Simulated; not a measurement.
# The vacancy V_Cl in AlClO (Pmmn) at charge 0, part 2 of 2

How does the lattice of AlClO (Pmmn) respond to V_Cl at charge 0, and which states lie at the filling edge? The model is a cell of 36 host atoms with 1 Cl taken out.

Plane-wave PAW DFT, PBEsol; relaxation and single points of a defect supercell.

So far: The structure; Relaxation, PBEsol.

## 3. Single point

Level of this step: plane-wave PAW DFT, PBEsol; single point of a neutral defect supercell on the structure relaxed with PBEsol.

Defect states can disperse in a cell of this size, so the energy is taken again at a 2×2×2 shifted mesh, on the relaxed structure. This run also reports how far each state near the gap is spread, and the spin density at the nuclei.

The sampling is now a 2×2×2 shifted mesh.

q0_M1.point/input.yaml reads:

```yaml
crystal:
  checkpoint: "../q0_M1.relax_smeared.run"
  host: checkpoint
basis:
  ecutwfc: 420
  xc_grid: 2
hamiltonian:
  xc: pbesol
kpoints:
  mp_grid: { grid: [2, 2, 2], shift: [0.5, 0.5, 0.5] }
magnetization:
  spin_polarized: true
  initial_magnetization: 1
  spin_locking: { lock_magnetization: hard }
scf:
  occupations: { method: fermi_dirac, width: 0.01 }
  max_iter: 100
output:
  forces: true
  eigenvalues: true
  charged_corrections:
    epsilon: [3.43, 2.94, 3.12]
    static_epsilon: [9.45, 5.08, 4.65]
    defect_position: [0.5, 0.5, 0.698362]
  eigenstates: { localisation: true }
  populations: true
  efg: {}
  band_densities: [{ bands: [v1, v1] }, { bands: [c1, c1] }]
  write_density: true
  write_potential: true
  volumetric_format: npy
  elf: true
checkpoint:
  read: "../q0_M1.relax_smeared.run"
  write: "../q0_M1.point.run"
  compress: false
  write_wavefunctions: false
  write_every: 100000
```

Command:

```
> dft run input.yaml --threads 4 --pin off --max-ram 7536MiB --backend cpu --events-out ev --progress --plain --runs-dir out
```

Numbers of over 12 decimals in the logs are rounded to 6 here.

What it wrote:

```text
[...]
crystal.checkpoint: the structure is that of <dir>, a `relax` run, at its step 6: its result, under pbesol at a charge of 0 e; 35 atoms read, 0 with a starting moment; crystal.structure_sha256 for this input is
[...]
Crystal: 35 atoms, lattice volume = 567.794 Å³
Basis set: ecut = 420 eV, 11065 PW (Γ), exchange–correlation on 128×108×120 points (8 copies of the dense FFT grid, shifted against one another)
Bands: 128, of which v1, the nominal top of the filled ones, is band 93 counted from 1 (92 counted from 0)
Symmetry: 1 space group operations
[...]
k-points: 4 of 8 (time reversal used)
[...]
Starting moments: Σ|m| = 1 μB on 35 of 35 sites; this step starts from the density that it was given
[...]
iter 1 solved again at ethr=6.58e-6 eV; its pass at ethr=3.10e-3 eV (dr2=1.22e-2 eV) is discarded
[...]
SCF iter   8: F=-24745.355558 eV  HF=-24745.355558 eV  |F-HF|=1.03e-8  |Δ(HF+E_count)|=   3.75e-8  Δρ=9.12e-7 (↑9.12e-7 ↓9.05e-7)  dr2=1.87e-8  dr2_m=2.64e-10  M=1.000 μB ∫|m|=1.023 μB  ethr=5.41e-11  ⟨swp⟩=9.5  Hψ=6449  notcnv=0
SCF 1 converged in 8 iterations: F = -24745.355558 eV  dr2 = 1.87e-8
[...]
SCF converged after 8 iterations
Stability checked in part: among states of this total moment the steps that led to this state did not find it unstable. No probe was made; neither looks for a lower state of another moment (fixed_total_moment; see scf.lower_state_search)
Magnetization: 1.0000 μB (93.0000 up, 92.0000 down)
Absolute magnetization: 1.0271 μB (∫|ρ↑−ρ↓|, with the PAW one-centre terms)
[...]
Per-site moments (μB) at R_I (Å): [(0.00105529, 0.769826), (0.00013837, 0.771143), (0.000386108, 0.770338), [... 32 left out ...]
Free energy (F): -24745.355558 eV
[...]
Internal energy: -24745.355558 eV  (E = F + TS)
E sigma→0 (E₀):  -24745.355558 eV
Fermi energy:    6.735162 (↑ 7.483347, ↓ 5.003224) eV
[...]
--- Forces (eV/Å), atoms counted from 1 ---
  atom   1  Al     0.00032330     0.00004972     0.00333132
  atom   2  Al     0.00534822    -0.01848203    -0.01697569
  [... 3 atoms left out ...]
  atom   6  Cl    -0.01600496    -0.00757178    -0.03174726
  [... 3 atoms left out ...]
  atom  10  O     -0.03134049     0.03139892     0.03728969
  [... 2 atoms left out ...]
  atom  13  Al     0.19752888     0.00241606    -0.07968693
  [... 3 atoms left out ...]
  atom  17  Cl    -0.00858345     0.01732427    -0.00369209
  [... 2 atoms left out ...]
  atom  20  O     -0.03598366    -0.03504432     0.02172728
  atom  21  O      0.03525365     0.03468876     0.02142691
  [... 1 atom left out ...]
  atom  23  O      0.00034107    -0.00003252     0.16966978
  atom  24  Al    -0.19716207    -0.00242119    -0.07821064
  [... 4 atoms left out ...]
  atom  29  Cl     0.01563107     0.00777271    -0.03206774
  [... 2 atoms left out ...]
  atom  32  O      0.03114438    -0.03083792     0.03646605
  [... 3 atoms left out ...]
  max |Σ_I F_I| component: 6.10e-5 eV/Å
--- PAW observables at the nuclei: V_zz in 10²¹ V/m², potentials from the cell's mean, atoms counted from 1 ---
  [... 10 lines on atoms farther from the defect left out ...]
  atom   6  Cl V_zz =   -11.269268   η = 0.5430   by run symmetry: allowed
            electrostatic potential = -1774.098328 V   contact ρ = 24018.095239 e/Å³   contact ρ_s (e/Å³): all electrons +0.607768, valence +0.611304
  [... 6 lines on atoms farther from the defect left out ...]
  atom  10  O  V_zz =    +1.687408   η = 0.9789   by run symmetry: allowed
[...]
atom  13  Al V_zz =    -1.954767   η = 0.5951   by run symmetry: allowed
[...]
atom  17  Cl V_zz =    -9.780678   η = 0.1571   by run symmetry: allowed
[...]
atom  20  O  V_zz =    +1.700907   η = 0.9616   by run symmetry: allowed
[...]
atom  21  O  V_zz =    +1.700816   η = 0.9609   by run symmetry: allowed
[...]
atom  23  O  V_zz =    +1.703495   η = 0.4855   by run symmetry: allowed
[...]
atom  24  Al V_zz =    -1.953794   η = 0.5930   by run symmetry: allowed
[...]
atom  29  Cl V_zz =   -11.268065   η = 0.5433   by run symmetry: allowed
[...]
atom  32  O  V_zz =    +1.686576   η = 0.9783   by run symmetry: allowed
[...]
--- Band table (eV; the first three rows and the last of 8) ---
[...]
[... further k-points left out ...]
--- Löwdin populations: 35 sites ---
  site symbol       q [e]    m [muB]
     0     Al      1.8804     0.0114
     1     Al      1.8864     0.0017
  [... 3 atoms left out ...]
     5     Cl      7.1705     0.0224
  [... 3 atoms left out ...]
     9      O      6.8049     0.0145
  [... 2 atoms left out ...]
    12     Al      1.9857     0.3553
  [... 3 atoms left out ...]
    16     Cl      7.1762     0.0024
  [... 2 atoms left out ...]
    19      O      6.8052     0.0144
    20      O      6.8052     0.0144
  [... 1 atom left out ...]
    22      O      6.8034     0.0791
    23     Al      1.9860     0.3558
  [... 4 atoms left out ...]
    28     Cl      7.1704     0.0224
  [... 2 atoms left out ...]
    31      O      6.8049     0.0145
  [... 3 atoms left out ...]
  spilling = 0.008468 (of n_electrons = 185.000000)
--- Band densities, each state counted as filled ---
  window                                       electrons  max residual (eV)  cut levels
  bands: [v1, v1]                    1.000000 + 1.000000             2.5e-4           0
  bands: [c1, c1]                    1.000000 + 1.000000             2.2e-4           0
```

The job ended after 27 s (4 threads of Intel Xeon 6975P-C (Granite Rapids), shared host; peak memory 1.8 GiB; 99 s of CPU time).

Under PBEsol at a 2×2×2 shifted mesh the largest force component on this structure is 0.20 eV/Å, so it isn't at rest in these settings.

States next to the filling edge at the first k-point, on the run's own zero (eigenstates.tsv). The participation number counts the atoms that a state is spread over, of 35; bands count from 0.

```csv
spin,band,energy (eV),occupation,participation,largest share on,share
down,86,2.208,1.00,10.1,Cl7,0.14
down,87,2.234,1.00,16.7,Cl19,0.11
down,88,2.251,1.00,17.6,Cl18,0.09
down,89,2.313,1.00,14.9,Cl7,0.12
down,90,2.465,1.00,6.3,Cl5,0.24
down,91,2.589,1.00,7.1,Cl19,0.16
down,92,7.417,0.00,6.2,Al24,0.27
down,93,9.281,0.00,30.3,Al13,0.06
down,94,9.584,0.00,29.1,Al13,0.05
down,95,9.767,0.00,19.0,Al24,0.11
down,96,9.895,0.00,25.3,Cl17,0.07
up,87,2.224,1.00,16.4,Cl19,0.12
up,88,2.245,1.00,17.6,Cl18,0.09
up,89,2.306,1.00,14.7,Cl7,0.13
up,90,2.454,1.00,6.3,Cl5,0.25
up,91,2.587,1.00,7.0,Cl19,0.16
up,92,6.007,1.00,5.1,Al24,0.30
up,93,8.922,0.00,8.5,Al13,0.22
up,94,9.312,0.00,29.1,Al24,0.07
up,95,9.623,0.00,27.4,Al16,0.07
up,96,9.856,0.00,25.9,Al1,0.07
up,97,9.968,0.00,25.9,Al1,0.08
```

Under PBEsol at the first k-point of a 2×2×2 shifted mesh, the highest filled state is spin up, spread over 5 of 35 atoms, and the lowest empty one, 1.41 eV above it, is spin down, spread over 6 of 35 atoms.

Löwdin populations of the atoms near the centre, and their excess over far atoms of the same element, which can also hold differences between inequivalent host sites (the log counts sites from 0):

| atom | distance from the centre (Å) | electrons | excess |
| --- | --- | --- | --- |
| Al13 | 2.26 | 1.986 | 0.099 |
| Al24 | 2.28 | 1.986 | 0.099 |
| O23 | 2.94 | 6.803 | -0.002 |
| Cl6 | 3.05 | 7.170 | -0.004 |
| Cl29 | 3.08 | 7.170 | -0.004 |
| O10 | 3.18 | 6.805 | -0.001 |
| O21 | 3.19 | 6.805 | 0.000 |
| O20 | 3.19 | 6.805 | 0.000 |

The largest moments in the atoms' spheres: O23 0.07, Al24 0.04, Al13 0.04, Cl29 0.02, Cl6 0.02, O32 0.01 μB.

Isotropic hyperfine couplings from the contact spin densities (Fermi contact term with core polarisation, no dipolar part), the largest:

```
atom  isotope  distance from the centre (Å)  contact spin density (e/Å³)  A (MHz)
Al24     27Al                          2.28                         2.30    398.1
Al13     27Al                          2.26                         2.30    397.1
 O23      17O                          2.94                        0.798    -71.7
Cl29     35Cl                          3.08                        0.608     39.5
 Cl6     35Cl                          3.05                        0.608     39.5
 O32      17O                          3.21                        0.257    -23.1
 O10      17O                          3.18                        0.256    -23.0
 O21      17O                          3.19                        0.254    -22.9
 O20      17O                          3.19                        0.254    -22.8
 Al1     27Al                          4.97                       0.0767     13.2
```

Spin density in the ac plane at fractional y = 0.500, through the centre, with atoms of Al and Cl and O within 0.45 Å of it.

Values in e/Å³, 12 rows by 16 columns, each cell a mean:
```
0.00 0.00 0.00 0.00 0.00 0.00 0.01 0.01 0.02 0.01 0.00 0.00 0.00 0.00 0.00 0.00
0.00 0.00 0.00 0.00 0.00 0.01 0.07 0.10 0.09 0.09 0.03 0.00 0.00 0.00 0.00 0.00
0.00 0.00 0.00 0.01 0.00 0.04 0.09 0.10 0.09 0.10 0.06 0.01 0.01 0.01 0.00 0.00
0.00 0.01 0.01 0.01 0.00 0.01 0.03 0.03 0.03 0.03 0.02 0.00 0.01 0.01 0.01 0.01
0.00 0.01 0.00 0.00 0.00 0.00 0.00 0.01 0.01 0.01 0.00 0.00 0.00 0.00 0.01 0.00
0.00 0.00 0.00 0.00 0.00 0.00 0.00 0.00 0.00 0.00 0.00 0.00 0.00 0.00 0.00 0.00
0.00 0.00 0.00 0.00 0.00 0.00 0.00 0.00 0.00 0.00 0.00 0.00 0.00 0.00 0.00 0.00
0.00 0.00 0.00 0.00 0.00 0.00 0.00 0.00 0.00 0.00 0.00 0.00 0.00 0.00 0.00 0.00
0.00 0.00 0.00 0.00 0.00 0.00 0.00 0.00 0.00 0.00 0.00 0.00 0.00 0.00 0.00 0.00
0.00 0.00 0.00 0.00 0.00 0.00 0.00 0.01 0.01 0.00 0.00 0.00 0.00 0.00 0.00 0.00
0.00 0.00 0.00 0.00 0.00 0.00 0.00 0.02 0.04 0.00 0.00 0.00 0.00 0.00 0.00 0.00
0.00 0.00 0.00 0.00 0.00 0.00 0.00 0.06 0.14 0.00 0.00 0.00 0.00 0.00 0.00 0.00
```
Columns run along a (9.4 Å), rows up along c (8.3 Å). Atoms in or near the plane, at fractional coordinates: Al at (0.00, 0.90), Cl at (0.18, 0.70), O at (0.17, 0.04), Al at (0.34, 0.90), O at (0.50, 0.05), Al at (0.66, 0.90), Cl at (0.83, 0.70), O at (0.83, 0.04).

Valence density in the ac plane at fractional y = 0.500, through the centre, with atoms of Al and Cl and O within 0.45 Å of it. It is the smooth field of the valence electrons, not physical close to the nuclei.

Ten steps, logarithmic in the rise over the least value, from '0' (0.0 e/Å³) to '9' (7.1 e/Å³), each cell a mean:
```
12456643113456542123566532
11333332112333321112333321
11233322111222221112333221
12344443222222222223444332
23456654322221222234566543
23566664321111111235666643
23564564210000001135645642
12566664200000000125666642
01356542100000000013565421
00123321000000000001233210
00011100000000000000111000
00000000000000000000000000
00000000000000000000000000
00000000000000000000000000
00000000000000000000000000
10000000000000000000000000
00000000000000000000000000
00112110001122210001122110
01244431011355421012344321
12468752113588742113687631
13589963223699853124799742
23589863224689753224799742
```
Columns run along a (9.4 Å), rows up along c (8.3 Å). Atoms in or near the plane, at fractional coordinates: Al at (0.00, 0.90), Cl at (0.18, 0.70), O at (0.17, 0.04), Al at (0.34, 0.90), O at (0.50, 0.05), Al at (0.66, 0.90), Cl at (0.83, 0.70), O at (0.83, 0.04).

ELF in the ac plane at fractional y = 0.500, through the centre, with atoms of Al and Cl and O within 0.45 Å of it. It is the smooth field of the valence electrons, not physical close to the nuclei.

Values, 12 rows by 16 columns, each cell a mean:
```
0.05 0.51 0.64 0.63 0.37 0.03 0.28 0.61 0.61 0.48 0.05 0.17 0.60 0.64 0.61 0.18
0.04 0.31 0.33 0.35 0.29 0.05 0.35 0.71 0.70 0.57 0.08 0.16 0.37 0.32 0.36 0.11
0.34 0.82 0.79 0.80 0.82 0.52 0.81 0.97 0.98 0.92 0.56 0.72 0.84 0.76 0.84 0.57
0.25 0.81 0.58 0.60 0.81 0.39 0.47 0.90 0.94 0.67 0.29 0.69 0.77 0.44 0.81 0.50
0.11 0.70 0.86 0.86 0.72 0.21 0.07 0.36 0.45 0.15 0.09 0.55 0.84 0.87 0.81 0.32
0.02 0.26 0.57 0.56 0.26 0.03 0.00 0.01 0.01 0.00 0.01 0.14 0.46 0.60 0.40 0.07
0.01 0.01 0.02 0.02 0.01 0.01 0.01 0.00 0.00 0.00 0.01 0.01 0.01 0.02 0.01 0.01
0.02 0.01 0.00 0.00 0.01 0.02 0.02 0.01 0.00 0.01 0.02 0.02 0.01 0.00 0.01 0.02
0.03 0.02 0.01 0.01 0.02 0.03 0.02 0.01 0.01 0.01 0.03 0.02 0.01 0.01 0.01 0.03
0.02 0.07 0.25 0.21 0.04 0.02 0.05 0.25 0.32 0.10 0.02 0.02 0.13 0.27 0.13 0.02
0.06 0.51 0.75 0.74 0.37 0.04 0.38 0.75 0.74 0.59 0.09 0.18 0.67 0.75 0.68 0.18
0.17 0.75 0.60 0.71 0.63 0.11 0.59 0.74 0.60 0.77 0.20 0.38 0.80 0.51 0.80 0.39
```
Columns run along a (9.4 Å), rows up along c (8.3 Å). Atoms in or near the plane, at fractional coordinates: Al at (0.00, 0.90), Cl at (0.18, 0.70), O at (0.17, 0.04), Al at (0.34, 0.90), O at (0.50, 0.05), Al at (0.66, 0.90), Cl at (0.83, 0.70), O at (0.83, 0.04).

From the caveats of place-levels on the PBEsol run of this state at a 2×2×2 shifted mesh, each cut to its opening words:

- charge 0 (1 μB): its displacements don't fall off away from the defect: farther atoms stand 0.011 Å off the host's places

## 4. Results

| Property | Result |
| --- | --- |
| charge | 0 |
| total moment | 1.00 μB, locked in the input |
| energy gained in the first finished relaxation of this state as set up | 1.45 eV, from the randomly displaced start |
| largest displacement from the ideal sites | 0.08 Å |
| atoms nearest to the centre | Al 2.26, Al 2.28, O 2.94, Cl 3.05, Cl 3.08, O 3.18, O 3.19, O 3.19, O 3.21 Å |
| highest filled state at the first k-point | spin up, spread over 5 of 35 atoms |
| lowest empty state at the first k-point | 1.41 eV above it, spin down, spread over 6 of 35 atoms |

What this shows: At charge 0 the cell relaxes by 1.45 eV from its start (a figure that depends in part on that start) in its first finished relaxation; after the last one (PBEsol) atoms stand up to 0.08 Å from the ideal sites; at the first k-point the highest filled state is spread over 5 of 35 atoms and the lowest empty one lies 1.41 eV above it. place-levels (PBEsol) holds charge 0 at 1 μB. The energy fell by 1.446 eV from the randomly displaced start; against the sites as typed, Cl6 ends farthest off, by 0.08 Å, once the mean shift is taken out. What this leaves open: the images are only 7.9 Å apart; PBEsol makes the gap too small and tends to spread out bound carriers; force components of up to 0.20 eV/Å remain in a run at the final settings.

[Logs are printed without paths, hosts, clocks, repeated set-up lines and the standing remarks that a program may print on its own settings, such as how far it seeks lower states.]

[Hosts, paths, dates, database ids (printed as entryN), source tags and the programs' standing remarks are cut or masked in the printed files.]

[A defect's name tells the site on which it was built; relaxed atoms can leave that site.]

[For some hosts the program warned that the k-mesh of the response run may be too coarse for force constants and the static dielectric constant; such warnings are not shown here.]
